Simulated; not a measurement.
# SnS (F-43m): following an unstable mode, part 2 of 3

Wanted: the energy along a soft mode of SnS (F-43m) and the structure at the end.

DFT PBEsol, scalar-relativistic, plane waves, PAW; PAW set soft_1.

So far, highest frequency on the path or at a solved wavevector (cm⁻¹): step 2 (response at finite wavevector) 200. Also lowest frequency on the path (cm⁻¹): step 2 -120.

## Step 4: The mode frozen in, largest atomic shift 0.32 Å

The atoms are moved along the unstable eigenvector, the largest shift by 0.32 Å, with the cell fixed.

Input file input.yaml:

```yaml
crystal:
  lattice:
    - [0.0, -3.2093021643, -3.2093021643]
    - [0.0, 3.2093021643, -3.2093021643]
    - [6.4186043287, 0.0, 0.0]
  atoms:
    - { symbol: Sn, position: [0.500607937, 0.4965704595, 0.5] }
    - { symbol: Sn, position: [-0.000607937, 0.0034295405, 0.0] }
    - { symbol: S, position: [1.0123063314, 0.5694234197, 0.25] }
    - { symbol: S, position: [0.4876936686, -0.0694234197, 0.75] }
kpoints:
  mp_grid: { grid: [10, 10, 8] }
hamiltonian:
  xc: pbesol
  pseudopotentials: { kind: paw, paw: { folder: soft_1 }, xc_functional: pbe }
scf:
  occupations: { method: methfessel_paxton, width: 0.2 }
output:
  forces: true
  stress: true
  eigenvalues: true
  write_density: true
  write_potential: true
  elf: true
  volumetric_format: npy
```

Started as:

```bash
$ dft run input.yaml --threads 4 --pin off --max-ram 10240MiB --backend cpu --events-out ev --progress --plain --runs-dir out
```

Numbers of over 12 decimals in the logs are rounded to 6 here.

Output:

```text
[...]
Crystal: 4 atoms, lattice volume = 132.218 Å³
Basis set: ecut = 420 eV, 2589 PW (Γ), exchange–correlation on 64×64×90 points (8 copies of the dense FFT grid, shifted against one another)
Bands: 24, of which v1, the nominal top of the filled ones, is band 20 counted from 1 (19 counted from 0)
Symmetry: 2 space group operations
[...]
k-points: 260 of 800 (time reversal used)
[...]
P = ⅓ Tr σ = 0.0186 GPa (0.186 kbar)
--- Band table (eV; the first three rows and the last of 260) ---
  k-point 0: bands = [... 16 lower, 2.7140, 2.7762, 2.9039, 4.4889, 5.3197, 6.7662, 6.8971, 7.4712]
  k-point 1: bands = [... 16 lower, 2.6647, 2.7063, 3.0373, 4.4656, 5.3477, 6.6488, 7.0112, 7.5933]
  k-point 2: bands = [... 16 lower, 2.5082, 2.5410, 3.3629, 4.3956, 5.4391, 6.3754, 7.3263, 7.9117]
  k-point 259: bands = [... 16 lower, 1.3273, 1.3273, 4.9831, 4.9831, 7.2046, 7.2046, 7.5798, 7.5798]
[key lines of the parts left out:]
SCF converged after 8 iterations
Free energy (F): -13670.022157 eV
Fermi energy:    5.037685 eV
```

Wall time 7.4 s (4 threads of AMD EPYC 9B45 (Zen 5), shared host); peak memory 0.93 GiB.

This step gave:

```
pressure                         : 0.01864 GPa
gap on the k-mesh                : 0.2934 eV
energy from the undistorted cell : -23.54 meV/atom
```

The energy, extrapolated to zero smearing, is -23.54 meV/atom against the undistorted cell.

The run ends at a pressure of 0.02 GPa, with forces up to 0.40 eV/Å.

## Step 5: Energy along the mode, all amplitudes (two of the runs are shown above)

An imaginary frequency means negative curvature, so the energy should fall and then rise again as anharmonic terms take over.

Numbers from this step:

```
depth at the lowest point sampled  : 23.54 meV/atom
largest atomic shift at that point : 0.32 Å
```

Table of energy from the parent by largest atomic shift:

| largest atomic shift (Å) | energy from the parent (meV/atom) |
| --- | --- |
| 0.000 | 0 |
| 0.040 | -0.683 |
| 0.080 | -2.66 |
| 0.140 | -7.56 |
| 0.220 | -15.7 |
| 0.320 | -23.5 |
| 0.450 | -20.1 |
| 0.600 | 19.1 |

Displacement at unit largest shift by atom:

| atom | x (Å) | y (Å) | z (Å) | size |
| --- | --- | --- | --- | --- |
| Sn1 | 0.00 | -0.04 | 0.03 | 0.05 |
| Sn2 | 0.00 | 0.04 | -0.03 | 0.05 |
| S3 | 0.00 | 0.57 | -0.82 | 1.00 |
| S4 | 0.00 | -0.57 | 0.82 | 1.00 |

The lowest of the steps tried is at 0.32 Å, 23.5 meV/atom below the parent; the bottom of the well need not coincide with a step.

## Step 6: Relaxation from the frozen mode

Starting from the lowest point found, all atoms and the cell are let go, so that strain and other modes of the same symmetry can join in.

Changes to input.yaml since step 4:

```diff
@@ -21,5 +21,6 @@
   eigenvalues: true
-  write_density: true
-  write_potential: true
-  elf: true
-  volumetric_format: npy
+relax:
+  adjacent_minimum: "off"
+  f_tol: 0.002
+  max_steps: 120
+  cell: { stress_tol: 0.03 }
```

Output:

```text
[...]
Crystal: 4 atoms, lattice volume = 132.218 Å³
Basis set: ecut = 420 eV, 2589 PW (Γ), exchange–correlation on 64×64×90 points (8 copies of the dense FFT grid, shifted against one another)
Bands: 24, of which v1, the nominal top of the filled ones, is band 20 counted from 1 (19 counted from 0)
Symmetry: 2 space group operations
[...]
k-points: 260 of 800 (time reversal used)
[...]
SCF iter   1: F=—  HF=-13670.257275 eV  |F-HF|=—  |Δ(HF+E_count)|=         —  Δρ=1.97e-2  dr2=9.20e-1  ethr=3.10e-3  ⟨swp⟩=6.1  Hψ=30168  notcnv=0
[...]
SCF iter   8: F=-13670.022157 eV  HF=-13670.022157 eV  |F-HF|=3.56e-9  |Δ(HF+E_count)|=   4.22e-7  S|Δr|=    0.00e0  Δρ=4.45e-6  dr2=2.97e-8  ethr=2.50e-10  ⟨swp⟩=8.9  Hψ=33469  notcnv=0
SCF 1 converged in 8 iterations: F = -13670.022157 eV  dr2 = 2.97e-8
[...]
relax step   1: F+E_penalty+E_count = -13670.02215710 eV  Δ(F+E_penalty+E_count) = +0.000e0 eV  max|allowed force component| = 2.514e-1 eV/Å  Δτ_max = 0.0000 Å  P = +0.019 GPa  Ω = 132.218 Å³  (8 SCF iters, dr2 threshold 1.00e-7 eV, accepted)
Crystal: 4 atoms, lattice volume = 130.134 Å³
Basis set: ecut = 420 eV, 2531 PW (Γ), exchange–correlation on 64×64×90 points (8 copies of the dense FFT grid, shifted against one another)
[...]
SCF iter   7: F=-13670.172369 eV  HF=-13670.172369 eV  |F-HF|=3.45e-8  |Δ(HF+E_count)|=   3.69e-7  S|Δr|=    0.00e0  Δρ=6.58e-6  dr2=8.80e-8  ethr=1.00e-9  ⟨swp⟩=8.0  Hψ=30308  notcnv=0
SCF 2 converged in 7 iterations: F = -13670.172369 eV  dr2 = 8.80e-8
relax step   2: F+E_penalty+E_count = -13670.17236948 eV  Δ(F+E_penalty+E_count) = -1.502e-1 eV  max|allowed force component| = 1.880e-1 eV/Å  Δτ_max = 0.1950 Å  P = -1.547 GPa  Ω = 130.134 Å³  energy of the carried Pulay correction = +1.402e-4 eV  (7 SCF iters, dr2 threshold 4.00e-7 eV, accepted)
Crystal: 4 atoms, lattice volume = 123.926 Å³
Basis set: ecut = 420 eV, 2431 PW (Γ), exchange–correlation on 64×64×90 points (8 copies of the dense FFT grid, shifted against one another)
[...]
SCF iter   7: F=-13670.312963 eV  HF=-13670.312963 eV  |F-HF|=3.02e-8  |Δ(HF+E_count)|=   3.07e-7  S|Δr|=    0.00e0  Δρ=6.88e-6  dr2=8.01e-8  ethr=1.00e-9  ⟨swp⟩=7.9  Hψ=30149  notcnv=0
SCF 3 converged in 7 iterations: F = -13670.312963 eV  dr2 = 8.01e-8
relax step   3: F+E_penalty+E_count = -13670.31296310 eV  Δ(F+E_penalty+E_count) = -1.406e-1 eV  max|allowed force component| = 1.863e-1 eV/Å  Δτ_max = 0.1927 Å  P = -2.206 GPa  Ω = 123.926 Å³  energy of the carried Pulay correction = +5.714e-4 eV  (7 SCF iters, dr2 threshold 4.00e-7 eV, accepted)
[... from here on, the SCF cycles and remarks between the steps are left out ...]
relax step   4: F+E_penalty+E_count = -13670.51345536 eV  Δ(F+E_penalty+E_count) = -2.005e-1 eV  max|allowed force component| = 1.611e-1 eV/Å  Δτ_max = 0.1860 Å  P = -1.034 GPa  Ω = 113.298 Å³  energy of the carried Pulay correction = +1.360e-3 eV  (7 SCF iters, dr2 threshold 4.00e-7 eV, accepted)
relax step   5: F+E_penalty+E_count = -13670.65851460 eV  Δ(F+E_penalty+E_count) = -1.451e-1 eV  max|allowed force component| = 1.586e-1 eV/Å  Δτ_max = 0.1921 Å  P = -0.780 GPa  Ω = 106.134 Å³  energy of the carried Pulay correction = +1.932e-3 eV  (6 SCF iters, dr2 threshold 4.00e-7 eV, accepted)
relax step   6: F+E_penalty+E_count = -13670.75362773 eV  Δ(F+E_penalty+E_count) = -9.511e-2 eV  max|allowed force component| = 1.253e-1 eV/Å  Δτ_max = 0.1914 Å  P = +0.329 GPa  Ω = 99.491 Å³  energy of the carried Pulay correction = +2.494e-3 eV  (6 SCF iters, dr2 threshold 4.00e-7 eV, accepted)
relax step   7: F+E_penalty+E_count = -13670.83327237 eV  Δ(F+E_penalty+E_count) = -7.964e-2 eV  max|allowed force component| = 6.761e-2 eV/Å  Δτ_max = 0.2000 Å  P = +0.260 GPa  Ω = 100.132 Å³  energy of the carried Pulay correction = +2.438e-3 eV  (7 SCF iters, dr2 threshold 4.00e-7 eV, accepted)
relax step   8: F+E_penalty+E_count = -13670.87245129 eV  Δ(F+E_penalty+E_count) = -3.918e-2 eV  max|allowed force component| = 2.088e-1 eV/Å  Δτ_max = 0.1954 Å  P = -0.038 GPa  Ω = 104.857 Å³  energy of the carried Pulay correction = +2.038e-3 eV  (7 SCF iters, dr2 threshold 4.00e-7 eV, accepted)
relax step   9: F+E_penalty+E_count = -13670.94470818 eV  Δ(F+E_penalty+E_count) = -7.226e-2 eV  max|allowed force component| = 2.478e-1 eV/Å  Δτ_max = 0.1950 Å  P = -1.524 GPa  Ω = 108.114 Å³  energy of the carried Pulay correction = +1.771e-3 eV  (7 SCF iters, dr2 threshold 4.00e-7 eV, accepted)
relax step  10: F+E_penalty+E_count = -13671.05706556 eV  Δ(F+E_penalty+E_count) = -1.124e-1 eV  max|allowed force component| = 1.480e-1 eV/Å  Δτ_max = 0.1954 Å  P = -2.472 GPa  Ω = 108.111 Å³  energy of the carried Pulay correction = +1.771e-3 eV  (6 SCF iters, dr2 threshold 4.00e-7 eV, accepted)
relax step  11: F+E_penalty+E_count = -13671.21241258 eV  Δ(F+E_penalty+E_count) = -1.553e-1 eV  max|allowed force component| = 1.095e-1 eV/Å  Δτ_max = 0.2000 Å  P = +0.348 GPa  Ω = 97.303 Å³  energy of the carried Pulay correction = +2.686e-3 eV  (7 SCF iters, dr2 threshold 4.00e-7 eV, accepted)
relax step  12: F+E_penalty+E_count = -13671.20395302 eV  Δ(F+E_penalty+E_count) = +8.460e-3 eV  max|allowed force component| = 9.411e-2 eV/Å  Δτ_max = 0.1912 Å  P = +0.963 GPa  Ω = 94.467 Å³  energy of the carried Pulay correction = +2.941e-3 eV  (7 SCF iters, dr2 threshold 4.00e-7 eV, rejected (line search))
relax step  13: F+E_penalty+E_count = -13671.24463449 eV  Δ(F+E_penalty+E_count) = -3.222e-2 eV  max|allowed force component| = 5.491e-2 eV/Å  Δτ_max = 0.0956 Å  P = +0.037 GPa  Ω = 95.960 Å³  energy of the carried Pulay correction = +2.806e-3 eV  (10 SCF iters, accepted)
relax step  14: F+E_penalty+E_count = -13671.25790695 eV  Δ(F+E_penalty+E_count) = -1.327e-2 eV  max|allowed force component| = 1.451e-2 eV/Å  Δτ_max = 0.1000 Å  P = +0.039 GPa  Ω = 94.885 Å³  energy of the carried Pulay correction = +2.903e-3 eV  (6 SCF iters, dr2 threshold 4.00e-7 eV, accepted)
relax step  15: F+E_penalty+E_count = -13671.25959868 eV  Δ(F+E_penalty+E_count) = -1.692e-3 eV  max|allowed force component| = 3.304e-3 eV/Å  Δτ_max = 0.0460 Å  P = -0.008 GPa  Ω = 94.764 Å³  energy of the carried Pulay correction = +2.914e-3 eV  (6 SCF iters, dr2 threshold 4.24e-8 eV, accepted)
relax step  16: F+E_penalty+E_count = -13671.25970732 eV  Δ(F+E_penalty+E_count) = -1.086e-4 eV  max|allowed force component| = 9.260e-4 eV/Å  Δτ_max = 0.0117 Å  P = +0.002 GPa  Ω = 94.736 Å³  energy of the carried Pulay correction = +2.916e-3 eV  (5 SCF iters, dr2 threshold 6.37e-9 eV, accepted)
relax step  17: F+E_penalty+E_count = -13671.25971131 eV  Δ(F+E_penalty+E_count) = -3.988e-6 eV  max|allowed force component| = 2.404e-4 eV/Å  Δτ_max = 0.0047 Å  P = -0.016 GPa  Ω = 94.762 Å³  energy of the carried Pulay correction = +2.914e-3 eV  (7 SCF iters, accepted)
relax step  18: F+E_penalty+E_count = -13671.25970887 eV  Δ(F+E_penalty+E_count) = +2.437e-6 eV  max|allowed force component| = 5.963e-4 eV/Å  Δτ_max = 0.0027 Å  P = +0.045 GPa  Ω = 94.667 Å³  energy of the carried Pulay correction = +2.923e-3 eV  (7 SCF iters, rejected (line search))
relax step  19: F+E_penalty+E_count = -13671.25971535 eV  Δ(F+E_penalty+E_count) = -4.046e-6 eV  max|allowed force component| = 1.626e-4 eV/Å  Δτ_max = 0.0005 Å  P = -0.000 GPa  Ω = 94.738 Å³  energy of the carried Pulay correction = +2.916e-3 eV  (7 SCF iters, accepted)
Basis set: ecut = 420 eV, 1875 PW (Γ), exchange–correlation on 60×60×80 points (8 copies of the dense FFT grid, shifted against one another)
[...]
SCF iter   5: F=-13671.258154 eV  HF=-13671.258154 eV  |F-HF|=1.82e-12  |Δ(HF+E_count)|=  1.09e-11  S|Δr|=    0.00e0  Δρ=1.84e-7  dr2=1.27e-11  ethr=1.00e-12  ⟨swp⟩=7.6  Hψ=33356  notcnv=0
SCF 20 converged in 5 iterations: F = -13671.258154 eV  dr2 = 1.27e-11
relax step  20: F+E_penalty+E_count = -13671.25815367 eV  Δ(F+E_penalty+E_count) = +1.562e-3 eV  max|allowed force component| = 1.645e-4 eV/Å  Δτ_max = 0.0000 Å  P = -0.009 GPa  Ω = 94.738 Å³  stress off target by 1.21e-2 GPa  SCF on the basis re-selected at this cell (its energy is not comparable with the rows above)  (5 SCF iters)
basis re-selected at this cell: Δ(F+E_penalty+E_count) = +1.562e-3 eV, ΔP = -0.009 GPa vs the last step (what re-selecting the basis moved, of the pressure what is left beyond the Pulay correction that the steps carried, after the strain that the cell walked since its last selection, with what the two solves' SCF thresholds leave and, on support functions, any second-order correction that the steps lacked; it is no measure of the basis error at this ecutwfc). The dense FFT grid was sized anew with the basis: this SCF ran on 30×30×40 points, the steps before it on 32×32×45, so part of this shift can come from that change (see relax.cell in the input reference). [rest of the remark cut]
SCF converged after 5 iterations
[...]
Free energy (F): -13671.258154 eV
[...]
Internal energy: -13671.259938 eV  (E = F + TS)
E sigma→0 (E₀):  -13671.258600 eV
Entropy (-TS):   0.001784 eV (0.446 meV/atom)
Fermi energy:    9.150238 eV
[...]
--- Forces (eV/Å), atoms counted from 1 ---
  atom   1  Sn    -0.00016449     0.00014881    -0.00004093
  atom   2  Sn    -0.00016449    -0.00014881     0.00004093
  atom   3  S      0.00016450    -0.00003089     0.00006633
  atom   4  S      0.00016450     0.00003089    -0.00006633
  max |Σ_I F_I| component: 2.41e-8 eV/Å
--- Stress (GPa, compression-positive) ---
       -0.006495      -0.000000      -0.000000
       -0.000000      -0.008101      -0.000819
       -0.000000      -0.000819      -0.011941
  P = ⅓ Tr σ = -0.0088 GPa (-0.088 kbar)
--- Band table (eV; the first three rows and the last of 260) ---
  k-point 0: bands = [... 16 lower, 4.8512, 6.3066, 6.3071, 6.3113, 11.7741, 13.8981, 13.9103, 13.9110]
  k-point 1: bands = [... 16 lower, 4.8985, 6.2411, 6.2416, 6.7114, 11.8358, 13.0422, 13.7135, 13.7140]
  k-point 2: bands = [... 16 lower, 5.0360, 6.0598, 6.0603, 7.4852, 11.6096, 12.0205, 13.3724, 13.5229]
  k-point 259: bands = [... 16 lower, 3.7029, 3.7029, 7.9365, 7.9365, 10.7176, 10.7176, 13.4013, 13.4013]
--- Relaxed structure (19 steps of the walk, 17 accepted, 1 SCFs on fresh bases) ---
  F+E_penalty+E_count = -13671.25815367 eV   max|allowed force component| = 1.645e-4 eV/Å   (the final SCF, on the basis selected at the relaxed cell)
  cell:  # Å, volume = 94.7377 Å³
    - [3.7354293094888954e-17, -2.871344, -2.871424]
    - [1.1242536914234414e-16, 2.871212, -2.871292]
    - [5.745530, 7.50710760486248e-17, -1.4977966223956662e-16]
  atoms:
    - { symbol: Sn, position: [0.500015, 0.499958, 0.375128] }
    - { symbol: Sn, position: [-1.5157656087077901e-5, 4.191809498165347e-5, -0.124872] }
    - { symbol: S, position: [1.000005, 1.000059, 0.374872] }
    - { symbol: S, position: [0.499995, -0.500059, 0.874872] }
```

The job ended after 2 min (4 threads; peak memory 1 GiB; 7.9 min of CPU time).

Relaxation path:

| step | energy less that of the first step (eV) | largest force component (eV/Å) | pressure (GPa) | volume (Å³) |
| --- | --- | --- | --- | --- |
| 1 | 0.0000 | 0.2514 | 0.02 | 132.22 |
| 2 | -0.1502 | 0.1880 | -1.55 | 130.13 |
| 3 | -0.2908 | 0.1863 | -2.21 | 123.93 |
| 4 | -0.4913 | 0.1611 | -1.03 | 113.30 |
| 5 | -0.6364 | 0.1586 | -0.78 | 106.13 |
| 6 | -0.7315 | 0.1253 | 0.33 | 99.49 |
| 7 | -0.8111 | 0.0676 | 0.26 | 100.13 |
| 8 | -0.8503 | 0.2088 | -0.04 | 104.86 |
| 9 | -0.9226 | 0.2478 | -1.52 | 108.11 |
| 10 | -1.0349 | 0.1480 | -2.47 | 108.11 |
| 11 | -1.1903 | 0.1095 | 0.35 | 97.30 |
| 12 | -1.1818 | 0.0941 | 0.96 | 94.47 |
| 13 | -1.2225 | 0.0549 | 0.04 | 95.96 |
| 14 | -1.2357 | 0.0145 | 0.04 | 94.89 |
| 15 | -1.2374 | 0.0033 | -0.01 | 94.76 |
| 16 | -1.2375 | 0.0009 | 0.00 | 94.74 |
| 17 | -1.2376 | 0.0002 | -0.02 | 94.76 |
| 18 | -1.2376 | 0.0006 | 0.05 | 94.67 |
| 19 | -1.2376 | 0.0002 | 0.00 | 94.74 |
| 20* | -1.2360 | 0.0002 | -0.01 | 94.74 |

Relaxation steps marked * repeat the geometry before them on a plane-wave basis chosen anew for their cell, so energy and pressure can jump there. Relaxation steps 12, 18 were tried and not accepted.

The run keeps the 2 symmetry operations that it works with, so distortions that break them were not tested.

| cell as run | before | after | change |
| --- | --- | --- | --- |
| a (Å) | 4.539 | 4.061 | -10.5 % |
| b (Å) | 4.539 | 4.061 | -10.5 % |
| c (Å) | 6.419 | 5.746 | -10.5 % |
| volume (Å³/atom) | 33.05 | 23.68 | -28.3 % |

The atoms that moved most (Å, as changes of fractional coordinates times the final cell):

| atom | dx | dy | dz | length |
| --- | --- | --- | --- | --- |
| S4 | 0.717 | -1.272 | 1.201 | 1.891 |
| S3 | 0.717 | 1.272 | -1.201 | 1.891 |
| Sn1 | -0.717 | 0.011 | -0.008 | 0.718 |
| Sn2 | -0.717 | -0.011 | 0.008 | 0.718 |

The relaxed structure:

```xyz
4
Lattice="0.0000 -2.8713 -2.8714 0.0000 2.8712 -2.8713 5.7455 0.0000 0.0000" Properties=species:S:1:pos:R:3 pbc="T T T"
Sn    2.1553   -0.0002   -2.8713
Sn   -0.7175    0.0002   -0.0001
S     2.1538    0.0000   -5.7429
S     5.0266   -2.8714    0.0001
```

This step gave:

- pressure: -0.008846 GPa
- volume per atom: 23.68 Å³
- gap on the k-mesh: 0.1592 eV

The distorted start has space group P2_1; the relaxation ends in Fm-3m.

## Step 7: The new phase in its own primitive cell

The relaxed structure is symmetrised, reduced to its primitive cell and relaxed tightly, as its phonons need.

System of this step: SnS (Fm-3m). Symmetry: Fm-3m, No. 225, cubic system. The conventional cell has a = 5.744 Å, b = 5.744 Å, c = 5.744 Å, α = 90.00°, β = 90.00°, γ = 90.00°. Sn has 6 S at 2.87 Å nearest. S has 6 Sn at 2.87 Å nearest. Farther neighbours and most contacts between anions are not listed.

input.yaml, the sections that differ from step 6:

```yaml
crystal:
  lattice:
    - [0.0, 2.8718003862, 2.8718003862]
    - [2.8718003862, 0.0, 2.8718003862]
    - [2.8718003862, 2.8718003862, 0.0]
  atoms:
    - { symbol: Sn, position: [0.0, 0.0, 0.0] }
    - { symbol: S, position: [0.5, 0.5, 0.5] }
kpoints:
  mp_grid: { grid: [10, 10, 10] }
relax:
  adjacent_minimum: "off"
  f_tol: 0.001
  max_steps: 60
  cell: { stress_tol: 0.01 }
# hamiltonian, scf, output: as in step 6
```

Output:

```text
[...]
Crystal: 2 atoms, lattice volume = 47.369 Å³
Basis set: ecut = 420 eV, 941 PW (Γ), exchange–correlation on 60×60×60 points (8 copies of the dense FFT grid, shifted against one another)
Bands: 14, of which v1, the nominal top of the filled ones, is band 10 counted from 1 (9 counted from 0)
Symmetry: 48 space group operations
[...]
k-points: 47 of 1000
[...]
k-point 46: bands = [... 6 lower, 1.9752, 3.4231, 4.0090, 7.5217, 11.1903, 12.9665, 13.7912, 15.9070]
--- Relaxed structure (2 steps of the walk, 2 accepted, 1 SCFs on fresh bases) ---
[...]
cell:  # Å, volume = 47.3836 Å³
    - [0, 2.872098, 2.872098]
    - [2.872098, 0, 2.872098]
    - [2.872098, 2.872098, 0]
  atoms:
    - { symbol: Sn, position: [0, 0, 0] }
    - { symbol: S, position: [0.5, 0.5, 0.5] }
[key lines of the parts left out:]
SCF converged after 8 iterations
Free energy (F): -6835.630149 eV
Fermi energy:    9.036012 eV
P = ⅓ Tr σ = -0.0071 GPa (-0.071 kbar)
```

Wall time 0.79 s (4 threads); peak memory 0.41 GiB.

Little changed from the start: no atom moved by 0.005 Å and no cell edge by 0.1 %.

This step gave:

| Property | Result |
| --- | --- |
| pressure | -0.007128 GPa |
| volume per atom | 23.69 Å³ |
| gap on the k-mesh | 0.4967 eV |
| direct gap on mesh | 0.4967 eV |

The forces vanish by symmetry and the pressure is -0.007 GPa, within the tolerances set. The cell now holds 23.69 Å³/atom.

[end of part 2 of 3]

[Logs are printed without paths, hosts, clocks, repeated set-up lines and the standing remarks that a program may print on its own settings, such as how far it seeks lower states.]

[Hosts, paths, dates, database ids (printed as entryN), source tags and the programs' standing remarks are cut or masked in the printed files.]
